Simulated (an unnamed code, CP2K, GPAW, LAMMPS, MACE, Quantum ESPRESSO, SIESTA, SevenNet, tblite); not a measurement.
# Running glassy 97GeO2-3Na2O (mol %) (93 atoms) with GPAW

Wanted: GPAW inputs and outputs for glassy 97GeO2-3Na2O (mol %) (93 atoms), checked against a plane-wave reference.

Main program and level: GPAW 26.7.0; the method is named at each step.

## (1) Starting point

The cell holds 93 atoms: 30 Ge, 2 Na and 61 O. Cell: a = 11.292 Å, b = 11.292 Å, c = 11.292 Å, α = 90.0°, β = 90.0°, γ = 90.0°. 93 atoms (30 Ge, 2 Na, 61 O) placed at random at 3.66 g/cm³, melted at 4000 K for 10 ps at fixed volume with the Morse and Coulomb pair potential with partial charges (Pedone, Malavasi, Menziani, Cormack and Segre, J. Phys. Chem. B 110, 11780 (2006)). Quenched from 4000 K to 300 K at 60 K/ps and fixed volume, held 10 ps at zero pressure.

The yardstick, on the same geometry:

* method: Kohn-Sham DFT, PBE, PAW, plane waves (unnamed code); cutoff 420 eV, Γ point, fermi-dirac smearing of 0.05 eV; PAW set soft_2
* r.m.s. force component: 1.225 eV/Å
* longest force: 4.214 eV/Å
* pressure: 7.004 GPa
* gap (highest filled to lowest empty level): 0.96 eV
* SCF cycles: 9
* time: 23 s on 4 threads of Arm Neoverse V2, shared host
* CPU time: 89 s

## (2) PBE, LCAO dzp, h 0.18 Å

Method: Kohn-Sham DFT, PBE, PAW, atomic orbitals (dzp).

run.py

```python
import numpy as np
from ase.io import read
from gpaw import GPAW, FermiDirac

atoms = read("structure.xyz")
atoms.calc = GPAW(
    mode="lcao",
    basis="dzp",
    h=0.18,
    xc="PBE",
    kpts={"size": (1, 1, 1), "gamma": True},
    occupations=FermiDirac(0.05),
    maxiter=200,
    symmetry={"point_group": False},
    txt="gpaw.txt",
)
energy = atoms.get_potential_energy(force_consistent=True)
forces = atoms.get_forces()
print(f"energy {energy:.6f} eV")
print("forces (eV/A)")
for i, (a, f) in enumerate(zip(atoms, forces)):
    print(f"{i:4d} {a.symbol:2s} {f[0]:10.5f} {f[1]:10.5f} {f[2]:10.5f}")
print(f"Fermi level {atoms.calc.get_fermi_level():.4f} eV")
for k in range(len(atoms.calc.get_ibz_k_points())):
    for s in range(atoms.calc.get_number_of_spins()):
        e = atoms.calc.get_eigenvalues(kpt=k, spin=s)
        n = np.searchsorted(e, atoms.calc.get_fermi_level())
        print(f"k {k} spin {s} levels about the Fermi level:", np.round(e[max(n - 6, 0):n], 4).tolist(), "|", np.round(e[n:n + 6], 4).tolist())
```

structure.xyz

```xyz
93
Lattice="11.29216 0.00000 0.00000 0.00000 11.29216 0.00000 0.00000 0.00000 11.29216" Properties=species:S:1:pos:R:3 pbc="T T T"
Ge 10.32657 3.06706 9.61403
Ge 3.54811 8.70750 4.26245
Ge 0.36948 0.26345 8.92916
Ge 10.91048 8.50119 10.00203
Ge 3.46489 1.52647 8.34694
Ge 6.41824 6.13627 9.01318
Ge 6.22898 7.17764 2.84856
Ge 9.21508 9.40795 5.46078
Ge 6.09099 4.82672 5.16944
Ge 1.46775 2.11423 4.40620
Ge 0.67900 5.14900 5.77108
Ge 4.49530 11.26190 2.58647
Ge 7.81259 10.90111 2.72932
Ge 7.54282 11.17754 7.70509
Ge 9.22547 7.66049 1.54556
Ge 5.87249 4.62437 0.75646
Ge 0.75341 7.39524 3.40233
Ge 9.54142 2.30665 3.85684
Ge 4.55977 1.93853 11.19155
Ge 4.35290 9.94986 7.26007
Ge 4.42879 2.98418 3.14114
Ge 3.57837 4.96098 7.38586
Ge 7.01751 11.19821 11.04735
Ge 8.38386 3.02867 6.90391
Ge 0.94696 10.63270 5.90072
Ge 9.39790 6.70359 7.43216
Ge 2.26645 7.01130 0.35017
Ge 9.09233 4.28673 1.32130
Ge 4.79194 8.77920 10.29551
Ge 2.13444 4.16285 10.19998
Na 2.08679 7.67212 8.16796
Na 1.02126 4.35110 2.21631
O 7.94968 6.23056 8.29409
O 2.23540 5.16390 0.32375
O 0.42594 5.90986 4.23648
O 5.68764 10.04946 11.04870
O 4.46876 4.74643 5.74048
O 8.44224 9.87928 3.98523
O 1.92915 0.97384 9.03170
O 3.43282 10.11597 3.22143
O 0.57737 3.68678 9.60669
O 4.13812 9.30790 8.84029
O 3.79315 0.29936 7.22687
O 1.04125 7.64581 10.57296
O 4.34895 9.04344 5.76239
O 6.10590 10.29427 7.43284
O 1.70410 0.55907 4.98459
O 5.47331 6.02471 1.65859
O 7.60335 1.55154 7.25499
O 10.55275 5.50052 6.74390
O 9.27640 3.45179 8.36444
O 7.25578 4.18329 6.31943
O 2.06997 5.61966 6.63042
O 0.98027 3.45676 5.36445
O 0.12647 10.05059 9.57778
O 10.50227 1.39684 9.73204
[... 33 atom lines left out ...]
O 7.74800 11.16490 9.39801
O 11.18263 1.79331 3.71264
O 3.17863 2.90976 10.73365
O 2.70402 2.89463 3.47482
```

Launch:

```console
$ OMP_NUM_THREADS=1 python run.py > output.txt
```

What it wrote:

```text
energy -520.814535 eV
forces (eV/A)
   0 Ge   -1.73728   -0.13769    2.73392
   1 Ge    3.00532    2.87047    0.78951
   2 Ge   -0.23733    4.51741   -2.41363
   3 Ge   -2.03552   -2.17870    2.79751
   4 Ge   -2.91198    2.51653   -1.12604
   5 Ge   -3.35368   -1.81363    1.22023
   6 Ge   -1.83973   -3.23792    0.20252
   7 Ge    0.63224    0.38283   -0.60824
   8 Ge   -0.37923    0.09127    2.21690
   9 Ge   -1.11552    0.76736    0.27949
  10 Ge   -0.13819   -1.70027    0.44723
  11 Ge    0.60404    1.58169   -2.12695
  12 Ge    0.86025    1.19149    2.37020
  13 Ge   -1.16968    0.17218   -0.71929
  14 Ge    0.47143   -2.29627    1.36120
  15 Ge   -0.49277    1.12841   -0.16218
  16 Ge   -2.53728    0.72945   -1.43947
  17 Ge    0.13353   -1.06574   -0.84624
  18 Ge   -0.12989   -1.61909    0.21755
  19 Ge    0.19729    1.73041   -1.24570
  20 Ge   -0.81004   -0.82290    0.32532
  21 Ge    1.23662   -2.07985    0.40178
  22 Ge    0.08353    0.67110   -1.55127
  23 Ge    0.61981   -0.65162    0.39001
[...]
85 O     1.12032    3.48818   -1.96111
  86 O    -0.32660   -1.49351   -0.40002
  87 O    -1.15062   -1.47573   -1.62852
  88 O     1.10870   -1.27845   -1.81294
  89 O     1.32869   -0.23256    3.96237
  90 O     0.72200   -1.38783   -2.21833
  91 O    -0.87315   -0.47038    0.58399
  92 O    -0.97344    2.13694   -1.96255
Fermi level 2.8108 eV
k 0 spin 0 levels about the Fermi level: [1.574, 1.6462, 1.7246, 1.8716, 2.104, 2.4089] | [3.2125, 4.4268, 4.6666, 4.9691, 5.1367, 5.2893]
```

gpaw.txt:

```text
Input parameters:
  mode=LCAO(),
  basis={'default': 'dzp'},
  h=0.18,
  kpts=MonkhorstPack(size=(1, 1, 1), gamma=True),
  maxiter=200,
  occupations=Occupations(name='fermi-dirac', width=0.05, fixmagmom=False),
  symmetry=Symmetry(point_group=False),
  xc=XC(name='PBE')
Unit cell  # Å
| periodic |         x |         y |         z |   lengths |    angles |
|----------|-----------|-----------|-----------|-----------|-----------|
|      yes | 11.292160 |  0.000000 |  0.000000 | 11.292160 | 90.000000 |
|      yes |  0.000000 | 11.292160 |  0.000000 | 11.292160 | 90.000000 |
|      yes |  0.000000 |  0.000000 | 11.292160 | 11.292160 | 90.000000 |
Number of symmetries: 1
Symmetry operations  # r_c * U_cc + t_c -> r_c
|   | kind |            matrix            |
|---|------|------------------------------|
| 0 |  E   |  1, 0, 0,  0, 1, 0,  0, 0, 1 |
BZ-sampling:
  Number of BZ points: 1
  Number of IBZ points: 1
  Monkhorst-Pack size: [1, 1, 1]
  Monkhorst-Pack shift: [0, 0, 0]
[... lines left out ...]
  MSR1-Mixer
occupation numbers:
  Fermi-Dirac:
    width: 0.0500  # eV
FastPoissonSolver using
    Stencil: 6*3+1=19 point O(h^6) finite-difference Laplacian
xc functional:
  name: PBE with 2 nearest neighbor stencil
interpolation: tri-quintic # 5. degree polynomial
convergence criteria:
- Maximum [total energy] change in last 3 cyles: 0.0005 eV / valence electron
- Maximum integral of absolute [dens]ity change: 0.0001 electrons / valence electron
- Maximum integral of absolute [eigenst]ate change: 4e-08 eV^2 / valence electron
maximum number of iterations: 200
SCF iterations
|iter     |      energy | eigst |  dens |
|---------|-------------|-------|-------|
|iter:   1| -598.493768 |      c|       |
|iter:   2| -579.818820 |      c| -0.74 |
|iter:   3| -521.912684 |      c| -0.80 |
|iter:   4| -521.038633 |      c| -1.43 |
|iter:   5| -520.952110 |      c| -1.73 |
|iter:   6| -520.836747c|      c| -2.32 |
|iter:   7| -520.818550c|      c| -2.68 |
|iter:   8| -520.814560c|      c| -2.95 |
|iter:   9| -520.814314c|      c| -3.43 |
|iter:  10| -520.814243c|      c| -3.85 |
|iter:  11| -520.814242c|      c| -4.33c|
Converged in 11 steps
Energy contributions relative to reference atoms: (reference = -1846258.346940)
Energy contributions:
  Kinetic:        1829.254771
  Coulomb:       -1599.092101
  Zero:             17.184582
  External:          0.000000
  Xc:             -768.161202
  Entropy:          -0.000586
  Spinorbit:         0.000000
  ----------------------------
  Free energy:    -520.814535
  Extrapolated:   -520.814242
dipole moment: (-43.546088, 109.815276, 53.574072)  # |e|*Ang
Fermi level: 2.811
Eigenvalues  # (at kpt = [0.000, 0.000, 0.000])
| band index |      eig [eV] | occ [0-2] |
|------------|---------------|-----------|
|          0 |       -21.316 |     2.000 |
|        ... |               |           |
|        242 |         1.394 |     2.000 |
|        243 |         1.481 |     2.000 |
[...]
|        257 |         5.484 |     0.000 |
|        ... |               |           |
|        303 |        10.123 |     0.000 |
Gap: 0.804 eV
Transition (v -> c):
  (s=0, k=0, n=249, [0.00, 0.00, 0.00]) -> (s=0, k=0, n=250, [0.00, 0.00, 0.00])
No difference between direct/indirect transitions
```

Banners, paths, timers and routine set-up lines are dropped from the logs unmarked, and long logs keep their key lines alone; longer cuts are marked.

Against the reference:

| Property | Result |
| --- | --- |
| r.m.s. force component | 1.597 eV/Å |
| r.m.s. difference of force components | 461.9 meV/Å |
| longest difference of force vectors | 1591 meV/Å |
| force difference over r.m.s. force | 37.71 % |
| slope of forces against the reference's | 1.279 |
| correlation of force components | 0.9809 |
| gap (highest filled to lowest empty level) | 0.8036 eV |
| gap difference | -0.1564 eV |

This run lies far from the reference in forces at the same functional. Basis and potentials both differ; the latter hold 500 valence electrons against the reference's 804.

Length of the force difference by element (eV/Å):

| element | atoms | mean | most |
| --- | --- | --- | --- |
| Ge | 30 | 0.58 | 1.1 |
| Na | 2 | 0.024 | 0.04 |
| O | 61 | 0.83 | 1.6 |

Levels nearest the highest filled one (eV from it): -0.83, -0.76, -0.68, -0.54, -0.30, 0.00, 0.80, 2.02, 2.26, 2.56, 2.73, 2.88.

The surroundings of Ge25, picked at random, nearest first, numbered as they follow in the input and with coordinates relative to it.

| atom | x | y | z | distance (Å) | Fx | Fy | Fz (eV/Å) |
| --- | --- | --- | --- | --- | --- | --- | --- |
| Ge25 | 0.00 | 0.00 | 0.00 | 0.00 | -0.95 | -0.30 | 3.05 |
| O77 | 0.91 | -1.10 | 0.90 | 1.68 | 2.71 | -2.31 | 1.37 |
| O47 | 0.76 | 1.22 | -0.92 | 1.70 | 3.23 | -0.97 | -0.92 |
| O59 | -1.35 | -0.85 | -0.66 | 1.73 | 0.20 | -1.33 | -2.62 |
| O58 | -0.75 | 0.96 | 1.30 | 1.78 | -2.04 | 1.47 | -0.64 |
| O70 | 1.07 | -2.53 | -1.60 | 3.18 | -3.19 | -0.63 | 2.40 |
| Ge10 | 0.52 | 2.77 | -1.49 | 3.19 | -1.12 | 0.77 | 0.28 |
| Ge3 | -0.58 | 0.92 | 3.03 | 3.22 | -0.24 | 4.52 | -2.41 |
| O43 | 2.85 | 0.96 | 1.33 | 3.28 | -0.10 | -0.22 | -3.39 |
| Ge8 | -3.02 | -1.22 | -0.44 | 3.29 | 0.63 | 0.38 | -0.61 |

Atoms are counted from 1 here, from 0 in the log.

Forces lie 38 % from the reference's.

## (3) PBE, LCAO dzp, h 0.16 Å

Method: Kohn-Sham DFT, PBE, PAW, atomic orbitals (dzp).

Edit run.py of step 2 so:

```diff
@@ -3,2 +3,3 @@
 from gpaw import GPAW, FermiDirac
+from ase.parallel import parprint as print
 
@@ -8,3 +9,3 @@
     basis="dzp",
-    h=0.18,
+    h=0.16,
     xc="PBE",
```

structure.xyz is that of step 2.

Launch:

```console
$ OMP_NUM_THREADS=1 mpirun -np 2 gpaw python run.py > output.txt
```

What it wrote:

```text
energy -524.334216 eV
forces (eV/A)
   0 Ge   -1.72679   -0.14059    2.72378
   1 Ge    3.00468    2.85607    0.77077
   2 Ge   -0.25103    4.52126   -2.40413
   3 Ge   -2.02539   -2.18686    2.82200
   4 Ge   -2.91163    2.53132   -1.14491
   5 Ge   -3.35642   -1.80784    1.20689
   6 Ge   -1.85042   -3.21016    0.18179
   7 Ge    0.62692    0.37257   -0.59906
   8 Ge   -0.38397    0.08456    2.20945
   9 Ge   -1.12565    0.76159    0.27521
  10 Ge   -0.14016   -1.69792    0.46981
  11 Ge    0.61425    1.60034   -2.10996
  12 Ge    0.85663    1.20595    2.36069
  13 Ge   -1.15856    0.15201   -0.69937
  14 Ge    0.46436   -2.30542    1.38111
  15 Ge   -0.51789    1.12518   -0.17516
  16 Ge   -2.54101    0.72412   -1.44811
  17 Ge    0.13805   -1.05475   -0.83937
  18 Ge   -0.12098   -1.62768    0.19649
  19 Ge    0.21834    1.72564   -1.26378
  20 Ge   -0.81461   -0.82237    0.33220
  21 Ge    1.23378   -2.08078    0.40583
  22 Ge    0.10455    0.65847   -1.54072
  23 Ge    0.61415   -0.66945    0.38607
[...]
85 O     1.11045    3.51470   -1.91704
  86 O    -0.35157   -1.51625   -0.37304
  87 O    -1.11339   -1.45356   -1.62241
  88 O     1.11568   -1.30134   -1.84551
  89 O     1.30748   -0.22927    3.92533
  90 O     0.68320   -1.37246   -2.21979
  91 O    -0.88551   -0.45620    0.55734
  92 O    -0.99915    2.15667   -1.94516
Fermi level 2.8104 eV
k 0 spin 0 levels about the Fermi level: [1.5724, 1.6448, 1.7232, 1.8701, 2.1026, 2.4077] | [3.213, 4.4264, 4.666, 4.9685, 5.1362, 5.2887]
```

gpaw.txt:

```text
Input parameters:
  mode=LCAO(),
  basis={'default': 'dzp'},
  h=0.16,
  kpts=MonkhorstPack(size=(1, 1, 1), gamma=True),
  maxiter=200,
  occupations=Occupations(name='fermi-dirac', width=0.05, fixmagmom=False),
  symmetry=Symmetry(point_group=False),
  xc=XC(name='PBE')
Unit cell  # Å
| periodic |         x |         y |         z |   lengths |    angles |
[... lines left out ...]
  Fermi-Dirac:
[... lines left out ...]
convergence criteria:
- Maximum [total energy] change in last 3 cyles: 0.0005 eV / valence electron
[... lines left out ...]
Converged in 11 steps
[... lines left out ...]
  Coulomb:       -1596.750947
  Zero:             10.964484
  External:          0.000000
  Xc:             -768.940491
  Entropy:          -0.000577
  Spinorbit:         0.000000
  ----------------------------
  Free energy:    -524.334216
  Extrapolated:   -524.333928
dipole moment: (-43.485692, 109.802596, 53.522959)  # |e|*Ang
Fermi level: 2.810
Eigenvalues  # (at kpt = [0.000, 0.000, 0.000])
| band index |      eig [eV] | occ [0-2] |
|------------|---------------|-----------|
|          0 |       -21.317 |     2.000 |
|        ... |               |           |
|        242 |         1.392 |     2.000 |
|        243 |         1.480 |     2.000 |
[...]
|        257 |         5.483 |     0.000 |
|        ... |               |           |
|        303 |        10.121 |     0.000 |
Gap: 0.805 eV
Transition (v -> c):
  (s=0, k=0, n=249, [0.00, 0.00, 0.00]) -> (s=0, k=0, n=250, [0.00, 0.00, 0.00])
No difference between direct/indirect transitions
```

Compared with the plane-wave run:

| Property | Result |
| --- | --- |
| r.m.s. force component | 1.595 eV/Å |
| r.m.s. difference of force components | 459.4 meV/Å |
| longest difference of force vectors | 1578 meV/Å |
| force difference over r.m.s. force | 37.5 % |
| slope of forces against the reference's | 1.278 |
| correlation of force components | 0.9811 |
| gap (highest filled to lowest empty level) | 0.8053 eV |
| gap difference | -0.1547 eV |
| energy less the same-level run's | -37.85 meV/atom |
| r.m.s. force difference from the same-level run | 20.27 meV/Å |

This run lies far from the reference in forces at the same functional. Basis and potentials both differ; the latter hold 500 valence electrons against the reference's 804.

Against the first run (38 %), the force difference from the reference is 38 %: the change moves forces by 20 meV/Å r.m.s., so most of the difference comes from elsewhere.

## (4) PBE, LCAO sz(dzp), h 0.18 Å

Method: Kohn-Sham DFT, PBE, PAW, atomic orbitals (sz(dzp)).

Edit run.py of step 3 so:

```diff
@@ -3,3 +3,2 @@
 from gpaw import GPAW, FermiDirac
-from ase.parallel import parprint as print
 
@@ -8,4 +7,4 @@
     mode="lcao",
-    basis="dzp",
-    h=0.16,
+    basis="sz(dzp)",
+    h=0.18,
     xc="PBE",
```

structure.xyz is that of step 3.

Launch:

```console
$ OMP_NUM_THREADS=1 python run.py > output.txt
```

What it wrote:

```text
energy -436.988796 eV
forces (eV/A)
   0 Ge   -2.18432    0.51237    3.03816
   1 Ge    2.92162    2.66115    0.75173
   2 Ge   -0.45989    3.98994   -1.56460
   3 Ge   -2.11337   -1.82547    2.81864
   4 Ge   -3.36191    2.89140   -1.74835
   5 Ge   -2.87534   -1.93803    1.20868
[...]
90 O     0.75861   -1.12043   -2.11686
  91 O    -0.90286   -0.39226    0.41661
  92 O    -1.08983    2.23717   -2.07387
Fermi level 3.4265 eV
k 0 spin 0 levels about the Fermi level: [2.5281, 2.6425, 2.7325, 2.7523, 2.9501, 3.1984] | [3.6543, 4.976, 5.241, 5.4681, 5.6755, 5.8317]
```

gpaw.txt:

```text
Input parameters:
  mode=LCAO(),
  basis={'default': 'sz(dzp)'},
  h=0.18,
  kpts=MonkhorstPack(size=(1, 1, 1), gamma=True),
  maxiter=200,
  occupations=Occupations(name='fermi-dirac', width=0.05, fixmagmom=False),
[... lines left out ...]
  Fermi-Dirac:
[... lines left out ...]
convergence criteria:
- Maximum [total energy] change in last 3 cyles: 0.0005 eV / valence electron
[... lines left out ...]
Converged in 12 steps
[... lines left out ...]
  Free energy:    -436.988796
[... lines left out ...]
Fermi level: 3.427
[... lines left out ...]
|        ... |               |           |
|        303 |        11.411 |     0.000 |
Gap: 0.456 eV
Transition (v -> c):
  (s=0, k=0, n=249, [0.00, 0.00, 0.00]) -> (s=0, k=0, n=250, [0.00, 0.00, 0.00])
No difference between direct/indirect transitions
```

Against the reference:

```
r.m.s. force component                           : 1.553 eV/Å
r.m.s. difference of force components            : 518.9 meV/Å
longest difference of force vectors              : 2811 meV/Å
force difference over r.m.s. force               : 42.36 %
slope of forces against the reference's          : 1.214
correlation of force components                  : 0.9576
gap (highest filled to lowest empty level) : 0.4559 eV
gap difference                                   : -0.5041 eV
```

This is a coarse setting, run to see what it loses.

Against the first run (38 %), the force difference from the reference is 42 %, with 378 basis functions against 1217: the smaller basis costs accuracy.

(Part 1 of 2 ends here.)

[Also dropped from logs without a mark: logging warnings of Python, and SIESTA's first energy breakdown and zero terms.]

[Logs are printed without paths, hosts, clocks, repeated set-up lines and the standing remarks that a program may print on its own settings, such as how far it seeks lower states.]

[Hosts, paths, dates, database ids (printed as entryN), source tags and the programs' standing remarks are cut or masked in the printed files.]

[This study's Quantum ESPRESSO runs used version 7.5.]
